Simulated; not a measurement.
## Where V_O-V_In puts its levels in the gap of In2O3 (R-3c)

Aim: at which Fermi levels does V_O-V_In in In2O3 (R-3c) change its charge? The model is a cell of 80 host atoms with 1 O and 1 In taken out.

Program: an electronic-structure code. Level of theory: place-levels on r2SCAN runs: charge-transition levels and formation energies with image-charge correction and potential alignment at the atomic sites; PAW set soft_1. Results are calculated unless marked as measured.

Experimental background.

“Fabrication and performance enhancement of an In2O3/BiVO4 heterojunction for N-butanol gas sensing applications” (2024, pmc:11650617) reports for In2O3, rhombohedral (corundum-type), from the matched diffraction card and hexagonal indexing, by UV-visible absorption, Tauc-type extrapolation (hydrothermally grown microspheres, annealed at 400 C): band gap (optical gap from linear extrapolation of the absorption edge) 3.08 eV [Tauc-type extrapolation of powder absorption edge; transition type (direct or indirect) …].

## (1) The structure

The cell holds 78 atoms: 31 In and 47 O. Its edges and angles: a = 11.607 Å, b = 11.607 Å, c = 11.607 Å, α = 56.7°, β = 56.7°, γ = 56.7°. It derives from In2O3 (space group R-3c). Nearest the centre at fractional (0.601, 0.277, 0.703): O18 at 2.40 Å, O50 at 2.50 Å, In11 at 2.59 Å, O54 at 2.61 Å, O55 at 2.61 Å, In72 at 2.77 Å, In12 at 3.07 Å, O6 at 3.10 Å.

As a file:

```xyz
78
Lattice="5.5087 3.1804 9.7090 -5.5087 3.1804 9.7090 0.0000 -6.3609 9.7090" Properties=species:S:1:pos:R:3 pbc="T T T"
In    0.0000    0.0000    9.3634
In    0.0000    0.0000   12.4819
In    0.0000    0.0000    5.2001
In    0.0000    0.0000    2.0816
O    -1.9374   -0.1753    6.0681
O     0.8169    1.7655    6.0681
O     1.1205   -1.5902    6.0681
O     1.9374    0.1753    8.4954
O    -1.1205    1.5902    8.4954
O    -0.8169   -1.7655    8.4954
In    0.0000   -3.1804   14.2179
In    0.0000   -3.1804   17.3364
In    0.0000   -3.1804   10.0546
In    0.0000   -3.1804    6.9361
O    -1.9374   -3.3557   10.9226
O     0.8169   -1.4149   10.9226
O     1.1205   -4.7707   10.9226
O     1.9374   -3.0052   13.3499
O    -1.1205   -1.5902   13.3499
O    -0.8169   -4.9460   13.3499
In   -2.7543    1.5902   14.2179
In   -2.7543    1.5902   17.3364
In   -2.7543    1.5902   10.0546
In   -2.7543    1.5902    6.9361
O    -4.6918    1.4149   10.9226
O    -1.9374    3.3557   10.9226
O    -1.6338    0.0000   10.9226
O    -0.8169    1.7655   13.3499
O    -3.8749    3.1804   13.3499
O    -3.5713   -0.1753   13.3499
In   -2.7543   -1.5902   19.0724
In   -2.7543   -1.5902   22.1909
In   -2.7543   -1.5902   14.9091
In   -2.7543   -1.5902   11.7906
O    -4.6918   -1.7655   15.7771
O    -1.9374    0.1753   15.7771
O    -1.6338   -3.1804   15.7771
O    -0.8169   -1.4149   18.2044
O    -3.8749    0.0000   18.2044
O    -3.5713   -3.3557   18.2044
In    2.7543    1.5902   14.2179
In    2.7543    1.5902   17.3364
In    2.7543    1.5902   10.0546
In    2.7543    1.5902    6.9361
O     0.8169    1.4149   10.9226
O     3.5713    3.3557   10.9226
O     3.8749    0.0000   10.9226
O     4.6918    1.7655   13.3499
O     1.6338    3.1804   13.3499
O     1.9374   -0.1753   13.3499
In    2.7543   -1.5902   19.0724
In    2.7543   -1.5902   22.1909
In    2.7543   -1.5902   11.7906
O     3.5713    0.1753   15.7771
O     3.8749   -3.1804   15.7771
O     4.6918   -1.4149   18.2044
O     1.6338    0.0000   18.2044
O     1.9374   -3.3557   18.2044
In    0.0000    3.1804   19.0724
In    0.0000    3.1804   22.1909
In    0.0000    3.1804   14.9091
In    0.0000    3.1804   11.7906
O    -1.9374    3.0052   15.7771
O     0.8169    4.9460   15.7771
O     1.1205    1.5902   15.7771
O     1.9374    3.3557   18.2044
O    -1.1205    4.7707   18.2044
O    -0.8169    1.4149   18.2044
In    0.0000    0.0000   23.9269
In    0.0000    0.0000   27.0454
In    0.0000    0.0000   19.7636
In    0.0000    0.0000   16.6451
O    -1.9374   -0.1753   20.6316
O     0.8169    1.7655   20.6316
O     1.1205   -1.5902   20.6316
O     1.9374    0.1753   23.0589
O    -1.1205    1.5902   23.0589
O    -0.8169   -1.7655   23.0589
```

Screening for the image-charge correction: ε∞ = (5.22, 5.22, 4.98), ε0 = (12.14, 12.14, 15.15), computed on the host (DFPT, PBEsol, on the r2SCAN cell), and a cell off the functional's own equilibrium shifts the ionic part.

The cell's shortest repeat is 11.0 Å.

## (2) What was run first

Levels follow from differences of total energies between charge states, each relaxed by itself.

Each atom starts 0.05 Å or so off its site in a random direction. Forces are taken at one point at (¼, ¼, ¼). The cell holds 2 electrons more than the neutral one, with a uniform background that keeps it neutral on the whole. The electron count is odd, so at least one spin is unpaired; this run locks the moment at 1 μB.

The sampling was tested on the host first: at the k-points planned (1x1x1 shifted 0.25 0.25 0.25) its energy lies 0.006 eV an atom from the dense-mesh value, under the bound of 0.02 eV set for this test; that bounds the host's error, not the defect's.

One of the inputs; charge, spin and start change from state to state.

File qm2_M1.relax/input.yaml:

```yaml
crystal:
  lattice:
    - [2.75434774, 1.59022343, 4.85449674]
    - [-2.75434774, 1.59022343, 4.85449674]
    - [0.0, -3.1804468, 4.85449676]
  atoms:
    - { symbol: In, position: [0.64293421, 0.64293421, 0.64293421] }
    - { symbol: In, position: [0.85706579, 0.85706579, 0.85706579] }
    - { symbol: In, position: [0.35706579, 0.35706579, 0.35706579] }
    - { symbol: In, position: [0.14293421, 0.14293421, 0.14293421] }
    - { symbol: O, position: [0.04658888, 0.75, 0.45341112] }
    - { symbol: O, position: [0.75, 0.45341112, 0.04658888] }
    - { symbol: O, position: [0.45341112, 0.04658888, 0.75] }
    - { symbol: O, position: [0.95341112, 0.25, 0.54658888] }
    - { symbol: O, position: [0.54658888, 0.95341112, 0.25] }
    - { symbol: O, position: [0.25, 0.54658888, 0.95341112] }
  supercell: [2, 2, 2]
  defects: [{ vacancy: 54 }, { vacancy: 52 }]
total_charge: -2
basis:
  ecutwfc: 500
  xc_grid: 2
hamiltonian:
  xc: r2scan
  pseudopotentials: { kind: paw, paw: { folder: soft_1 } }
kpoints:
  mp_grid: { grid: [1, 1, 1], shift: [0.25, 0.25, 0.25] }
magnetization:
  spin_polarized: true
  initial_magnetization: 1
  spin_locking: { lock_magnetization: hard }
scf:
  occupations: { method: fixed }
  max_iter: 100
output:
  forces: true
  charged_corrections:
    epsilon: [5.22, 5.22, 4.98]
    static_epsilon: [12.14, 12.14, 15.15]
    defect_position: [0.600914, 0.276766, 0.702619]
relax:
  f_tol: 0.02
  max_steps: 80
  random_displacement: { amplitude: 0.05, seed: 1979 }
checkpoint:
  write: "../qm2_M1.relax.run"
  compress: false
  write_wavefunctions: true
  write_every: 100000
```

The run is started by

```sh
> dft run input.yaml --threads 9 --pin off --max-ram 37683MiB --backend cuda --events-out ev --progress --plain --runs-dir out
```

Defect states can disperse in a cell of this size, so the energy is taken again at a 2×2×2 shifted mesh, on the relaxed structure.

The run of this state that the levels use, under r2SCAN:

File qm2_M1.point/input.yaml:

```yaml
crystal:
  checkpoint: "../qm2_M1.relax.run"
  host: checkpoint
total_charge: -2
basis:
  ecutwfc: 500
  xc_grid: 2
hamiltonian:
  xc: r2scan
  pseudopotentials: { kind: paw, paw: { folder: soft_1 } }
kpoints:
  mp_grid: { grid: [2, 2, 2], shift: [0.5, 0.5, 0.5] }
magnetization:
  spin_polarized: true
  initial_magnetization: 1
  spin_locking: { lock_magnetization: hard }
scf:
  occupations: { method: fermi_dirac, width: 0.01 }
  max_iter: 100
output:
  forces: true
  eigenvalues: true
  charged_corrections:
    epsilon: [5.22, 5.22, 4.98]
    static_epsilon: [12.14, 12.14, 15.15]
    defect_position: [0.600914, 0.276766, 0.702619]
  eigenstates: { localisation: true }
  populations: true
  efg: {}
  band_densities: [{ bands: [v1, v1] }, { bands: [c1, c1] }]
  write_density: true
  write_potential: true
  volumetric_format: npy
checkpoint:
  read: "../qm2_M1.relax.run"
  write: "../qm2_M1.point.run"
  compress: false
  write_wavefunctions: false
  write_every: 100000
```

Relaxations under r2SCAN at one point at (¼, ¼, ¼); times on 1 × NVIDIA H100 80GB HBM3 with 9 threads of AMD EPYC 7R13 (Zen 3), shared host:

```csv
charge,moment (μB),occupations,outcome,steps,largest displacement against the far atoms (Å),time
−2,1,fixed,converged,5,0.24,17 s
−1,0,fixed,converged,5,0.25,11 s
−1,2,fixed,converged,11,0.24,29 s
0,1,fixed,converged,6,0.24,24 s
+1,0,fixed,not converged,2,-,20 s
+1,0,fermi-dirac,converged,6,0.23,21 s
+1,2,fixed,converged,9,0.25,32 s
```

Single points under r2SCAN at a 2×2×2 shifted mesh; times on 1 × NVIDIA H100 80GB HBM3 with 9 threads of AMD EPYC 7R13 (Zen 3), shared host:

```csv
charge,moment (μB),occupations,outcome,time
−2,1,fermi-dirac,converged,33 s
−1,0,fermi-dirac,converged,37 s
−1,2,fermi-dirac,converged,29 s
0,1,fermi-dirac,converged,32 s
+1,0,fermi-dirac,converged,12 s
+1,2,fermi-dirac,converged,22 s
```

Distances (Å) from the ideal centre to the nearest atoms after relaxation with r2SCAN:

```csv
charge,moment (μB),1.,2.,3.,4.,5.,6.
−2,1,O 2.54,O 2.58,In 2.65,O 2.73,O 2.75,In 2.92
−1,0,O 2.55,O 2.59,In 2.68,O 2.73,O 2.74,In 2.99
−1,2,O 2.54,O 2.56,In 2.66,O 2.76,O 2.80,In 2.91
0,1,O 2.53,O 2.57,In 2.68,O 2.77,O 2.77,In 2.97
+1,0,O 2.53,O 2.59,In 2.69,O 2.77,O 2.77,In 2.99
+1,2,O 2.50,O 2.56,In 2.69,O 2.83,O 2.83,In 2.96
```

## (3) place-levels, r2SCAN

A charged cell interacts with its images and the background, and its potential has another zero than the host's. place-levels removes the first by a point-charge model, screened by the static dielectric constant since the ions have relaxed around the charge, and the second by comparing potentials at atoms far from the defect.

The host is a run of the defect-free crystal in the same cutoffs, grids and k-points, so that basis and sampling errors cancel in part in the differences. The host is run in a cell of 10 atoms on a matching mesh. Its band edges are searched through the zone by a band path, so the gap is smaller than, or equal to, that on the mesh. Chemical potentials are energies per atom of O (O2 molecule) and In (body-centred tetragonal), run with the same functional and cutoff.

File levels.point.yaml:

```yaml
host:
  run: host.point.run
states: [qm2_M1.point.run, qm1.point.run, qm1_M2.point.run, q0_M1.point.run, qp1.point.run, qp1_M2.point.run]
geometry_from:
  qm2_M1.point.run: qm2_M1.relax.run
  qm1.point.run: qm1.relax.run
  qm1_M2.point.run: qm1_M2.relax.run
  q0_M1.point.run: q0_M1.relax.run
  qp1.point.run: qp1.relax_smeared.run
  qp1_M2.point.run: qp1_M2.relax.run
  host.point.run: host.relax.run
chemical_potentials:
  O:
    energy: -565.989614
    dataset: <sha256 of the dataset>
  In:
    energy: -5611.882005
    dataset: <sha256 of the dataset>
epsilon: [5.22, 5.22, 4.98]
static_epsilon: [12.14, 12.14, 15.15]
vertical:
  - { from: qm2_M1.point.run, to: qm2_M1.point_neutral.run }
  - { from: qm1.point.run, to: qm1.point_neutral.run }
  - { from: qm1_M2.point.run, to: qm1_M2.point_neutral.run }
  - { from: qp1.point.run, to: qp1.point_neutral.run }
  - { from: qp1_M2.point.run, to: qp1_M2.point_neutral.run }
```

The run is started by

```sh
> dft place-levels levels.point.yaml -- --threads 9 --pin off --max-ram 37683MiB
```

Numbers of over 12 decimals in the logs are rounded to 6 here.

The program printed:

```text
[... repeated set-up lines and file paths are left out, and long positions are rounded to six places ...]
(+1/0) 0.433 eV above the valence edge, 1.368 eV under the conduction edge
(0/-1) 0.691 eV above the valence edge, 1.111 eV under the conduction edge
(-1/-2) 1.850 eV above the valence edge (+3.095 eV without the band-filling correction), in the conduction band
formation energy of charge +1: +8.703 eV with the Fermi level at the valence edge
formation energy of charge 0: +9.136 eV with the Fermi level at the valence edge
formation energy of charge -1: +9.826 eV with the Fermi level at the valence edge
formation energy of charge -2: +11.677 eV with the Fermi level at the valence edge
vertical -2 to 0: no energy, since no alignment is typed
  the change from vertical[0].from (qm2_M1.point.run) to vertical[0].to (qm2_M1.point_neutral.run): by its potential at epsilon [5.22, 5.22, 4.98] it stands at 0.678 0.296 0.699, with an rms radius of about 4.0 Å (2.3 2.5 2.2 Å across the planes of the cell's [...]
vertical -1 to 0: no energy, since no alignment is typed
  the change from vertical[1].from (qm1.point.run) to vertical[1].to (qm1.point_neutral.run): by its potential at epsilon [5.22, 5.22, 4.98] it stands at 0.813 0.121 0.671, with an rms radius of about 3.4 Å (1.5 1.6 2.5 Å across the planes of the cell's [...]
vertical -1 to 0: no energy, since no alignment is typed
  the change from vertical[2].from (qm1_M2.point.run) to vertical[2].to (qm1_M2.point_neutral.run): by its potential at epsilon [5.22, 5.22, 4.98] it stands at 0.492 0.479 0.713, with an rms radius of about 3.1 Å (1.8 1.7 1.9 Å across the planes of the cell's [...]
vertical +1 to 0: no energy, since no alignment is typed
[...]
of vertical[0].from (qm2_M1.point.run): its displacements don't fall off away from the defect: farther atoms stand 0.044 Å off the host's places. [...]
  vertical[0].to (qm2_M1.point_neutral.run): levels filled in part (TS 0.007 eV): its energy is of no whole electron's
  of vertical[0].to (qm2_M1.point_neutral.run): its displacements don't fall off away from the defect: farther atoms stand 0.044 Å off the host's places. [...]
  of vertical[1].from (qm1.point.run): its displacements don't fall off away from the defect: farther atoms stand 0.05 Å off the host's places. [...]
  vertical[1].to (qm1.point_neutral.run): levels filled in part (TS 0.007 eV): its energy is of no whole electron's
  of vertical[1].to (qm1.point_neutral.run): its displacements don't fall off away from the defect: farther atoms stand 0.05 Å off the host's places. [...]
  of vertical[2].from (qm1_M2.point.run): its displacements don't fall off away from the defect: farther atoms stand 0.043 Å off the host's places. [...]
  of vertical[2].to (qm1_M2.point_neutral.run): its displacements don't fall off away from the defect: farther atoms stand 0.043 Å off the host's places. [...]
  vertical[3].from (qp1.point.run): levels filled in part (TS 0.020 eV): its energy is of no whole electron's
  of vertical[3].from (qp1.point.run): its displacements don't fall off away from the defect: farther atoms stand 0.041 Å off the host's places. [...]
  vertical[3].to (qp1.point_neutral.run): levels filled in part (TS 0.006 eV): its energy is of no whole electron's
  of vertical[3].to (qp1.point_neutral.run): its displacements don't fall off away from the defect: farther atoms stand 0.041 Å off the host's places. [...]
  of vertical[4].from (qp1_M2.point.run): its displacements don't fall off away from the defect: farther atoms stand 0.042 Å off the host's places. [...]
  vertical[4].to (qp1_M2.point_neutral.run): levels filled in part (TS 0.006 eV): its energy is of no whole electron's
  of vertical[4].to (qp1_M2.point_neutral.run): its displacements don't fall off away from the defect: farther atoms stand 0.042 Å off the host's places. [...]
```

The job ended after 0.68 s (9 threads of AMD EPYC 7R13 (Zen 3), shared host).

Levels between the charges placed, in eV above the valence top:

```csv
,gap (eV),(+1/0),(0/−1),(−1/−2)
r2SCAN,1.80,0.43,0.69,1.85
```

Corrections by state:

```csv
charge,moment (μB),image terms and alignment (eV),band filling (eV),ε used,"over the lowest of its charge, as the program ranks them, band filling apart (eV)"
+1,2.0,-0.334,-,"principal values (12.14, 12.14, 15.15)",0.000
0,1.0,0.000,-,-,0.000
−1,0.0,0.620,-,"principal values (12.14, 12.14, 15.15)",0.000
−2,1.0,1.512,-1.245,"principal values (12.14, 12.14, 15.15)",0.000
+1,0.0,-0.377,-,"principal values (12.14, 12.14, 15.15)",0.543
−1,2.0,0.622,-,"principal values (12.14, 12.14, 15.15)",2.126
```

The charged structures listed were also run neutral, and place-levels reads from each pair, by the potential or the spins, how wide the charge is by which they differ; that can be the carrier of either run.

```csv
charge,rms radius (Å),spread where it is widest against the cell (Å),wide from (Å),reading
+1,2.8,2.41,1.57,wide
−1,3.4,2.55,1.57,wide
−2,4.0,2.50,1.57,wide
```

The neutral runs of these pairs need not share the spin of the lowest neutral state, and very wide values only mean spread over the cell.

From the program's caveats on the states, each cut to its opening words:

- charge +1 (2 μB): it parts from the run at its places by a charge that spreads by about 2.4 Å along one vector (1.6 Å or more is wide), by its potential at epsilon [5.22, 5.22, [...]
- charge +1 (2 μB): its alignment with the host at atomic sites is doubtful: the mean over the far sites moves by -0.0564 eV from their farther parts to their nearer, more than [...]
- charge +1 (2 μB): the far atoms show a dipole or second moment of the defect's charge, for which the correction takes or leaves out 0.344 eV: further moments aren't read, and [...]
- charge +1 (2 μB): its displacements don't fall off away from the defect: farther atoms stand 0.042 Å off the host's places
- charge +1 (2 μB), 0 (1 μB), −2 (1 μB), −1 (2 μB): flagged: stability check not made
- charge 0 (1 μB): the far atoms show a dipole or second moment of the defect's charge, for which the correction takes or leaves out 0.204 eV: further moments aren't read, and [...]
- charge 0 (1 μB): its displacements don't fall off away from the defect: farther atoms stand 0.047 Å off the host's places
- charge −1, −2 (1 μB): it parts from the run at its places by a charge that spreads by about 2.5 Å along one vector (1.6 Å or more is wide), by its potential at epsilon [5.22, 5.22, [...]
- charge −1: its displacements don't fall off away from the defect: farther atoms stand 0.05 Å off the host's places
- charge −2 (1 μB): a band-filling correction moves a carrier to the host's band edge, which changes its energy by -1.245 eV
- charge −2 (1 μB): the host's ions (past the first shell or, of a walk that freed a part, those that it held) aren't shown at rest: they stand up to 0.233 Å off their sites, 0.35 [...]
- charge −2 (1 μB): its displacements don't fall off away from the defect: farther atoms stand 0.044 Å off the host's places
- charge −2 (1 μB): its moments are held at its close (magnetization.spin_locking), by a field of 0.310 eV a Bohr magneton, and its energy and levels are of the state that this [...]
- charge +1: it parts from the run at its places by a charge that spreads by about 2.8 Å along one vector (1.6 Å or more is wide), by its potential at epsilon [5.22, 5.22, [...]

Chemical potentials of the elements' reference phases, run alike. Formation energies (elemental references), with the Fermi level at the valence top and at the conduction bottom (gap 1.80 eV):

```csv
charge,at valence top (eV),at conduction bottom (eV),correction included (eV)
+1,8.70,10.50,-0.33
0,9.14,9.14,0.00
−1,9.83,8.02,0.62
−2,11.68,8.07,0.27
```

```csv
Fermi level (eV),lowest formation energy (eV)
0.00,8.70
0.16,8.87
0.33,9.03
0.49,9.14
0.65,9.14
0.82,9.01
0.98,8.84
1.15,8.68
1.31,8.52
1.47,8.35
1.64,8.19
1.80,8.02
```

## (4) Summary of results

```json
{
  "gap of the host": "1.80 eV (r2SCAN)",
  "level (plus 1/0)": "0.43 eV above the valence top",
  "level (0/minus 1)": "0.69 eV above the valence top",
  "level (minus 1/minus 2)": "1.85 eV above the valence top, past the conduction bottom (3.09 eV above the valence top without the band-filling term)",
  "lowest of the charges placed, just above the valence top (0.02 eV)": "+1",
  "lowest of the charges placed, just below the conduction bottom (0.02 eV)": "−1",
  "lowest formation energy at mid-gap of the charges run, elemental references": "8.93 eV"
}
```

**Reading.** Of the charges placed (−2, −1, 0 and +1), the lowest changes at 0.43 eV (+1/0) and 0.69 eV (0/−1) above the valence top, in a gap of 1.80 eV. Charges above +1 were not placed, so these runs say nothing of levels that involve them. States placed: +1 at 2 μB and 0 μB; 0 at 1 μB; −1 at 0 μB and 2 μB; −2 at 1 μB. Other spin states or structures, where not listed, weren't placed. The program finds carriers beyond a band edge of the host and adds a band-filling term at charge −2 (-1.24 eV); steps to such a charge show no bound level, and a defect level inside a band would be read the same way. Corrections reach 1.5 eV, so the cell is small for these charges and their levels are rough. The program doubts the alignment of potentials for at least one state, a sign that the cell is small. Limits: r2SCAN makes the gap too small and tends to spread out bound carriers; where a gas molecule sets a chemical potential or the host's formation energy, its binding is uncorrected; spin–orbit coupling, which can matter with heavy atoms, is left out; force components of up to 0.53 eV/Å remain in a run at the final settings.

Computed beside measured:

| quantity | measured | r2SCAN |
| --- | --- | --- |
| band gap (least gap of the host; the measured gap is an optical one, which needn't be the least gap) (eV) | 3.08 | 1.80 (-1.28 eV) |

Measured values from pmc:11650617 (2024).

How well it matches: The band gap is off by -1.28 eV. Local and semilocal functionals usually give gaps below the measured ones. An optical gap can lie under the band gap by the exciton's binding. Spin-orbit coupling, left out here, can change the gap with such heavy elements. Zero-point and thermal motion shift the measured gap.

[Logs are printed without paths, hosts, clocks, repeated set-up lines and the standing remarks that a program may print on its own settings, such as how far it seeks lower states.]

[Hosts, paths, dates, database ids (printed as entryN), source tags and the programs' standing remarks are cut or masked in the printed files.]

[Where a table of states has a column of steps, it counts the stored structures, which are thinned; the runs took as many ionic steps or more.]

[A defect's name tells the site on which it was built; relaxed atoms can leave that site.]

[For some hosts the program warned that the k-mesh of the response run may be too coarse for force constants and the static dielectric constant; such warnings are not shown here.]
